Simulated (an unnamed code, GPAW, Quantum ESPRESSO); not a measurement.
# Angle-resolved view of monolayer VO2F, part 5 of 10

Aim: the bands that angle-resolved photoemission would see on monolayer VO2F, and the vacuum level.

unnamed code, Quantum ESPRESSO 7.5 and GPAW 26.7.0; DFT, PBEsol+U, plane-wave PAW, default files, scalar-relativistic (the session's first sound run).

So far, gap on the k-mesh (eV): step 3 (relaxation, PBEsol+U) 2.64; step 4 (bands by layer, PBEsol+U) 2.64; step 5 (with LDA, LDA+U) 2.58.

### 6. Quantum ESPRESSO: self-consistent run

This step: DFT, PBEsol+U, plane waves, ultrasoft GBRV pseudopotentials, scalar-relativistic (Quantum ESPRESSO 7.5).

The main run's cell is run in Quantum ESPRESSO, with other potentials, to see which digits hang on the program.

Contents of scf.in:

```
&control
  calculation = 'scf'
  prefix = 'pes'
  outdir = './tmp'
  pseudo_dir = './pp'
  tprnfor = .true.
  tefield = .true.
  dipfield = .true.
/
&system
  ibrav = 0
  nat = 4
  ntyp = 3
  ecutwfc = 40.0
  ecutrho = 200.0
  occupations = 'smearing'
  nbnd = 25
  smearing = 'fd'
  degauss = 0.00147
  nspin = 2
  starting_magnetization(3) = 0.154
  edir = 3
  emaxpos = 0.98
  eopreg = 0.04
  eamp = 0.0
/
&electrons
  conv_thr = 4e-09
  mixing_beta = 0.3
  electron_maxstep = 120
  mixing_mode = 'local-TF'
/
ATOMIC_SPECIES
F 18.9984 f_pbesol_v1.4.uspp.F.UPF
O 15.9990 o_pbesol_v1.2.uspp.F.UPF
V 50.9415 v_pbesol_v1.4.uspp.F.UPF
CELL_PARAMETERS angstrom
 3.128476171 -0.000000000 -0.000000000
 -0.000000000 4.131999526 0.000000000
 -0.000000000 0.000000000 17.453189806
ATOMIC_POSITIONS crystal
F 0.500000000 0.634205372 0.568841689
O 0.500000000 0.155785022 0.472569187
V 0.500000000 0.540686282 0.472814769
O -0.000000000 0.642542781 0.429965237
K_POINTS automatic
8 6 1 0 0 0
HUBBARD (ortho-atomic)
U V-3d 3.25
```

The run is started by

```console
> OMP_NUM_THREADS=1 mpirun -n 4 pw.x -nk 4 -in scf.in > scf.out
```

Output:

```text
Program PWSCF v.7.5 starts

     This program is part of the open-source Quantum ESPRESSO suite
     for quantum simulation of materials; please cite
         "P. Giannozzi et al., J. Phys.:Condens. Matter 21 395502 (2009);
         "P. Giannozzi et al., J. Phys.:Condens. Matter 29 465901 (2017);
         "P. Giannozzi et al., J. Chem. Phys. 152 154105 (2020);
          URL
     in publications or presentations arising from this work. More details at

     Parallel version (MPI & OpenMP), running on       4 processor cores
     Number of MPI processes:                 4
     Threads/MPI process:                     1

     MPI processes distributed on     1 nodes
     136752 MiB available memory on the printing compute node when the environment starts

     Current dimensions of program PWSCF are:
     Max number of different atomic species (ntypx) = 10
     Max number of k-points (npk) =  40000
     Max angular momentum in pseudopotentials (lmaxx) =  4
     Presently no symmetry can be used with electric field

     K-points division:     npool     =       4
     Subspace diagonalization in iterative solution of the eigenvalue problem:
     a serial algorithm will be used

     G-vector sticks info
     --------------------
     sticks:   dense  smooth     PW     G-vecs:    dense   smooth      PW
     Sum         733     585    177                72677    52017    8805

     Using Slab Decomposition

     bravais-lattice index     =            0
     lattice parameter (alat)  =       5.9120  a.u.
     unit-cell volume          =    1522.5253 (a.u.)^3
     number of atoms/cell      =            4
     number of atomic types    =            3
     number of electrons       =        32.00
     number of Kohn-Sham states=           25
     kinetic-energy cutoff     =      40.0000  Ry
     charge density cutoff     =     200.0000  Ry
     scf convergence threshold =      4.0E-09
     mixing beta               =       0.3000
     number of iterations used =            8  local-TF  mixing
     Exchange-correlation= SLA  PW   PSX  PSC
                           (   1   4  10   8   0   0   0)
     Hubbard projectors: ortho-atomic
     Hubbard parameters of DFT+U (Dudarev formulation) in eV:
     U(V-3d) =  3.2500

     Internal variables: lda_plus_u =T, lda_plus_u_kind = 0

     Internal variables: orbital_resolved =F, hub_pot_fix =F, apply_U = F

     celldm(1)=   5.911963  celldm(2)=   0.000000  celldm(3)=   0.000000
     celldm(4)=   0.000000  celldm(5)=   0.000000  celldm(6)=   0.000000

     crystal axes: (cart. coord. in units of alat)
               a(1) = (   1.000000  -0.000000  -0.000000 )
               a(2) = (  -0.000000   1.320771   0.000000 )
               a(3) = (  -0.000000   0.000000   5.578815 )

     reciprocal axes: (cart. coord. in units 2 pi/alat)
               b(1) = (  1.000000  0.000000  0.000000 )
               b(2) = (  0.000000  0.757134  0.000000 )
               b(3) = (  0.000000  0.000000  0.179250 )

     PseudoPot. # 1 for F  read from file:
     ./pp/f_pbesol_v1.4.uspp.F.UPF
     Pseudo is Ultrasoft, Zval =  7.0
     Generated by new atomic code, or converted to UPF format
     Using radial grid of  799 points,  4 beta functions with:
                l(1) =   0
                l(2) =   0
                l(3) =   1
                l(4) =   1
     Q(r) pseudized with  8 coefficients,  rinner =    0.950   0.950   0.950

     PseudoPot. # 2 for O  read from file:
     ./pp/o_pbesol_v1.2.uspp.F.UPF
     Pseudo is Ultrasoft + core correction, Zval =  6.0
     Generated by new atomic code, or converted to UPF format
     Using radial grid of  737 points,  5 beta functions with:
                l(1) =   0
                l(2) =   0
                l(3) =   1
                l(4) =   1
                l(5) =   2
     Q(r) pseudized with  8 coefficients,  rinner =    0.900   0.900   0.900
                                                       0.900   0.900

     PseudoPot. # 3 for V  read from file:
     ./pp/v_pbesol_v1.4.uspp.F.UPF
     Pseudo is Ultrasoft + core correction, Zval = 13.0
     Generated by new atomic code, or converted to UPF format
     Using radial grid of  853 points,  6 beta functions with:
                l(1) =   0
                l(2) =   0
                l(3) =   1
                l(4) =   1
                l(5) =   2
                l(6) =   2
     Q(r) pseudized with  8 coefficients,  rinner =    1.100   1.100   1.100
                                                       1.100   1.100

     atomic species   valence    mass     pseudopotential
     F                 7.00    18.99840     F ( 1.00)
     O                 6.00    15.99900     O ( 1.00)
     V                13.00    50.94150     V ( 1.00)

     Starting magnetic structure
     atomic species   magnetization
     F               0.000
     O               0.000
     V               0.154

     No symmetry found

   Cartesian axes

     site n.     atom                  positions (alat units)
         1        F      tau(   1) = (   0.5000000   0.8376398   3.1734626  )
         2        O      tau(   2) = (   0.5000000   0.2057563   2.6363761  )
         3        V      tau(   3) = (   0.5000000   0.7141226   2.6377461  )
         4        O      tau(   4) = (  -0.0000000   0.8486517   2.3986965  )

     number of k points=    26  Fermi-Dirac smearing, width (Ry)=  0.0015
                       cart. coord. in units 2pi/alat
        k(    1) = (   0.0000000   0.0000000   0.0000000), wk =   0.0208333
        k(    2) = (   0.0000000   0.1261890   0.0000000), wk =   0.0416667
        k(    3) = (   0.0000000   0.2523779   0.0000000), wk =   0.0416667
        k(    4) = (   0.0000000  -0.3785669   0.0000000), wk =   0.0208333
        k(    5) = (   0.1250000   0.0000000   0.0000000), wk =   0.0416667
        k(    6) = (   0.1250000   0.1261890   0.0000000), wk =   0.0416667
        k(    7) = (   0.1250000   0.2523779   0.0000000), wk =   0.0416667
        k(    8) = (   0.1250000  -0.3785669   0.0000000), wk =   0.0416667
        k(    9) = (   0.1250000  -0.2523779   0.0000000), wk =   0.0416667
        k(   10) = (   0.1250000  -0.1261890   0.0000000), wk =   0.0416667
        k(   11) = (   0.2500000   0.0000000   0.0000000), wk =   0.0416667
        k(   12) = (   0.2500000   0.1261890   0.0000000), wk =   0.0416667
        k(   13) = (   0.2500000   0.2523779   0.0000000), wk =   0.0416667
        k(   14) = (   0.2500000  -0.3785669   0.0000000), wk =   0.0416667
[...]
-2.4312  -1.9771  -0.3632   0.1266   0.2570   1.5407   2.3835   2.7814
     4.0245

          k = 0.0000 0.2524 0.0000 (  6492 PWs)   bands (ev):

   -69.8820 -44.0192 -43.9524 -43.7760 -26.9301 -22.2590 -21.2608  -9.6436
    -9.4986  -9.4583  -9.1586  -8.2967  -8.0056  -7.0212  -6.7693  -6.0469
    -2.2062  -1.8632  -0.3215   0.2157   0.6162   2.3770   3.2399   3.4788
     4.7059

          k = 0.0000-0.3786 0.0000 (  6472 PWs)   bands (ev):

   -69.8819 -44.0191 -43.9547 -43.7759 -26.9280 -22.2159 -21.2427  -9.8671
    -9.5268  -9.5145  -9.2781  -8.2965  -8.0305  -7.0194  -6.7670  -5.9349
    -2.0914  -1.8020  -0.3065   0.1922   0.8858   3.4212   3.6355   4.3544
     4.5909

          k = 0.1250 0.0000 0.0000 (  6454 PWs)   bands (ev):

   -69.8804 -44.0174 -43.9438 -43.8034 -26.9247 -22.2992 -21.2990  -9.5874
    -9.5325  -8.7033  -8.3752  -8.1653  -7.8524  -7.1844  -7.0173  -6.4778
    -2.4971  -2.0531  -0.4923  -0.2346  -0.0923   1.4584   2.3679   2.7839
     4.0445

          k = 0.1250 0.1262 0.0000 (  6480 PWs)   bands (ev):

   -69.8804 -44.0173 -43.9460 -43.8033 -26.9226 -22.2576 -21.2810  -9.6026
[...]
4.2754

          k = 0.1250 0.2524 0.0000 (  6498 PWs)   bands (ev):

[...]
4.9461

          k = 0.1250-0.3786 0.0000 (  6496 PWs)   bands (ev):

[...]
4.8085

          k = 0.1250-0.2524 0.0000 (  6498 PWs)   bands (ev):

[...]
4.9461

          k = 0.1250-0.1262 0.0000 (  6480 PWs)   bands (ev):

[...]
4.2754

          k = 0.2500 0.0000 0.0000 (  6506 PWs)   bands (ev):

[...]
4.7689

          k = 0.2500 0.1262 0.0000 (  6498 PWs)   bands (ev):

[...]
4.9891

          k = 0.2500 0.2524 0.0000 (  6519 PWs)   bands (ev):

[...]
5.6217

          k = 0.2500-0.3786 0.0000 (  6524 PWs)   bands (ev):

[...]
5.4535

          k = 0.2500-0.2524 0.0000 (  6519 PWs)   bands (ev):

[...]
5.6217

          k = 0.2500-0.1262 0.0000 (  6498 PWs)   bands (ev):

[...]
4.9891

          k = 0.3750 0.0000 0.0000 (  6534 PWs)   bands (ev):

[...]
k = 0.3750 0.1262 0.0000 (  6525 PWs)   bands (ev):

[...]
k = 0.3750 0.2524 0.0000 (  6523 PWs)   bands (ev):

[...]
k = 0.3750-0.3786 0.0000 (  6520 PWs)   bands (ev):

[...]
k = 0.3750-0.2524 0.0000 (  6523 PWs)   bands (ev):

[...]
k = 0.3750-0.1262 0.0000 (  6525 PWs)   bands (ev):

[...]
k =-0.5000 0.0000 0.0000 (  6504 PWs)   bands (ev):

[...]
k =-0.5000 0.1262 0.0000 (  6514 PWs)   bands (ev):

[...]
k =-0.5000 0.2524 0.0000 (  6516 PWs)   bands (ev):

[...]
k =-0.5000-0.3786 0.0000 (  6548 PWs)   bands (ev):

[...]
------ SPIN DOWN ----------

          k = 0.0000 0.0000 0.0000 (  6487 PWs)   bands (ev):

[...]
k = 0.0000 0.1262 0.0000 (  6452 PWs)   bands (ev):

[...]
k = 0.0000 0.2524 0.0000 (  6492 PWs)   bands (ev):

[...]
k = 0.0000-0.3786 0.0000 (  6472 PWs)   bands (ev):

[...]
k = 0.1250 0.0000 0.0000 (  6454 PWs)   bands (ev):

[...]
k = 0.1250 0.1262 0.0000 (  6480 PWs)   bands (ev):

[...]
k = 0.1250 0.2524 0.0000 (  6498 PWs)   bands (ev):

[...]
k = 0.1250-0.3786 0.0000 (  6496 PWs)   bands (ev):

[...]
k = 0.1250-0.2524 0.0000 (  6498 PWs)   bands (ev):

[...]
k = 0.1250-0.1262 0.0000 (  6480 PWs)   bands (ev):

[...]
k = 0.2500 0.0000 0.0000 (  6506 PWs)   bands (ev):

[...]
k = 0.2500 0.1262 0.0000 (  6498 PWs)   bands (ev):

[...]
k = 0.2500 0.2524 0.0000 (  6519 PWs)   bands (ev):

[...]
k = 0.2500-0.3786 0.0000 (  6524 PWs)   bands (ev):

[...]
k = 0.2500-0.2524 0.0000 (  6519 PWs)   bands (ev):

[...]
k = 0.2500-0.1262 0.0000 (  6498 PWs)   bands (ev):

[...]
k = 0.3750 0.0000 0.0000 (  6534 PWs)   bands (ev):

[...]
k = 0.3750 0.1262 0.0000 (  6525 PWs)   bands (ev):

[...]
k = 0.3750 0.2524 0.0000 (  6523 PWs)   bands (ev):

[...]
6.6260

          k = 0.3750-0.3786 0.0000 (  6520 PWs)   bands (ev):

[...]
6.5394

          k = 0.3750-0.2524 0.0000 (  6523 PWs)   bands (ev):

[...]
6.6260

          k = 0.3750-0.1262 0.0000 (  6525 PWs)   bands (ev):

[...]
6.0789

          k =-0.5000 0.0000 0.0000 (  6504 PWs)   bands (ev):

[...]
6.1442

          k =-0.5000 0.1262 0.0000 (  6514 PWs)   bands (ev):

[...]
-9.3146  -9.2761  -8.7353  -8.6217  -7.5106  -6.8711  -6.8514  -6.3715
    -2.8535  -2.6594  -1.3185  -1.1838  -0.3276   5.1311   5.4482   5.9081
     6.3754

          k =-0.5000 0.2524 0.0000 (  6516 PWs)   bands (ev):

   -69.8700 -44.0024 -43.9652 -43.9371 -26.8501 -21.6868 -21.1381  -9.5160
    -9.4894  -9.3539  -8.9893  -8.8947  -8.1302  -6.8199  -6.6515  -5.9029
    -2.7141  -2.6042  -1.4050  -1.1042   0.7253   5.7538   6.0894   6.1859
     7.0712

          k =-0.5000-0.3786 0.0000 (  6548 PWs)   bands (ev):

   -69.8700 -44.0023 -43.9650 -43.9392 -26.8485 -21.6840 -21.0725  -9.6299
    -9.4854  -9.3927  -9.2237  -8.9243  -8.3181  -6.8097  -6.5686  -5.6913
    -2.6505  -2.5682  -1.4510  -1.0785   1.2280   6.3540   6.6534   6.9220
     6.9316

     the Fermi energy is    -4.8153 ev

!    total energy              =    -257.94018276 Ry
     estimated scf accuracy    <          9.8E-10 Ry
     smearing contrib. (-TS)   =       0.00000000 Ry
     internal energy E=F+TS    =    -257.94018276 Ry

     The total energy is F=E-TS. E is the sum of the following terms:
     one-electron contribution =   -1189.14483265 Ry
     hartree contribution      =     595.45159554 Ry
     xc contribution           =     -42.69150102 Ry
     ewald contribution        =     378.18486910 Ry
     electric field correction =       0.00027048 Ry
     Hubbard energy            =       0.25941580 Ry

     total magnetization       =     0.00 Bohr mag/cell
     absolute magnetization    =     0.00 Bohr mag/cell

     convergence has been achieved in  23 iterations

     negative rho (up, down):  2.279E-04 2.279E-04

     Forces acting on atoms (cartesian axes, Ry/au):

     atom    1 type  1   force =     0.00000000    0.00069935    0.00311221
     atom    2 type  2   force =     0.00000000   -0.00910683   -0.00001988
     atom    3 type  3   force =    -0.00000000    0.00750046   -0.00141509
     atom    4 type  2   force =    -0.00000000    0.00090701   -0.00167725

     Total force =     0.012450     Total SCF correction =     0.000061

     XML data file, charge density, pseudopotentials, collected wavefunctions

     Called by init_run:

     Called by electrons:

     Called by c_bands:

     Called by *egterg:

     Called by h_psi:

     General routines

     Parallel routines

     Hubbard U routines

=------------------------------------------------------------------------------=
   JOB DONE.
=------------------------------------------------------------------------------=
[key lines of the parts left out:]
Dipole field         -0.0015 Ry au,
```

Hardware: 4 MPI ranks of Arm Neoverse V1, shared host.

This step gave:

```yaml
free_energy: -3509.4550 eV
fermi_energy: -4.815 eV
gap_on_the_k_mesh: 2.634 eV
```

### 7. Quantum ESPRESSO: planar potential

pp.x writes the bare plus Hartree potential and average.x takes its planar mean, whose flat part in the vacuum is the vacuum level.

Contents of pp.in:

```
&inputpp
  prefix = 'pes'
  outdir = './tmp'
  filplot = 'v.dat'
  plot_num = 11
/
```

Contents of average.in:

```
1
v.dat
1.0
400
3
3.779
```

The run is started by

```console
> OMP_NUM_THREADS=1 pp.x -in pp.in > pp.out
> OMP_NUM_THREADS=1 average.x < average.in > average.out
```

Output:

```text
[banner, memory and clock lines left out]
Program POST-PROC v.7.5 starts

          URL

     ./tmp/pes.save/

     IMPORTANT: XC functional enforced from input :
     Exchange-correlation= PBESOL
                           (   1   4  10   8   0   0   0)
     Any further DFT definition will be discarded
     Please, verify this is what you really want

     G-vector sticks info

     Check: negative core charge=   -0.000001

     negative rho (up, down):  2.279E-04 2.279E-04

     Adding external electric field

     Computed dipole along edir(3) :
        Dipole               -0.1810 Ry au,         -0.4601 Debye
        Dipole field         -0.0015 Ry au,

        Potential amp.        0.0946 Ry
        Total length         31.6625 bohr

     Adding external electric field

     Computed dipole along edir(3) :
        Dipole               -0.1810 Ry au,         -0.4601 Debye
        Dipole field         -0.0015 Ry au,

        Potential amp.        0.0946 Ry
        Total length         31.6625 bohr

     Calling punch_plot, plot_num =  11

     Adding external electric field

     Computed dipole along edir(3) :
        Dipole               -0.1810 Ry au,         -0.4601 Debye
        Dipole field         -0.0015 Ry au,

        Potential amp.        0.0946 Ry
        Total length         31.6625 bohr

     Writing data to file  v.dat
     Message from routine chdens:
     namelist plot not found or invalid, exiting
```

Numbers from this step:

```yaml
ionisation_potential_upper_face: 8.889 eV
upper_vacuum_level_less_the_lowest_empty_level_kohn_sham_affinity: 6.256 eV
ionisation_potential_lower_face: 7.549 eV
```

From the valence-band maximum. Planar mean, electrostatic potential against z:

```csv
z (Å),"planar mean, electrostatic potential (eV)"
0.0,8.22
0.5,7.55
1.0,7.55
1.5,7.55
2.0,7.55
2.5,7.55
3.0,7.55
3.5,7.55
4.0,7.55
4.5,7.55
5.0,7.55
5.5,7.54
6.0,7.47
6.5,7.08
7.0,4.47
7.5,-3.68
8.0,-10.8
8.5,-9.52
9.0,1.93
9.5,4.28
10.0,2.48
10.5,7.53
11.0,8.74
11.5,8.87
12.0,8.89
12.5,8.89
13.0,8.89
13.5,8.89
14.0,8.89
14.5,8.89
15.0,8.89
15.5,8.89
16.0,8.89
16.5,8.89
17.0,8.89
```

[end of part 5 of 10]

[Logs are printed without paths, hosts, clocks, repeated set-up lines and the standing remarks that a program may print on its own settings, such as how far it seeks lower states.]

[Hosts, paths, dates, database ids (printed as entryN), source tags and the programs' standing remarks are cut or masked in the printed files.]

[Maps of the electrostatic potential energy from the unnamed code leave out the sawtooth potential of an applied field or a dipole correction, so their vacuum need not be flat; work functions include it.]
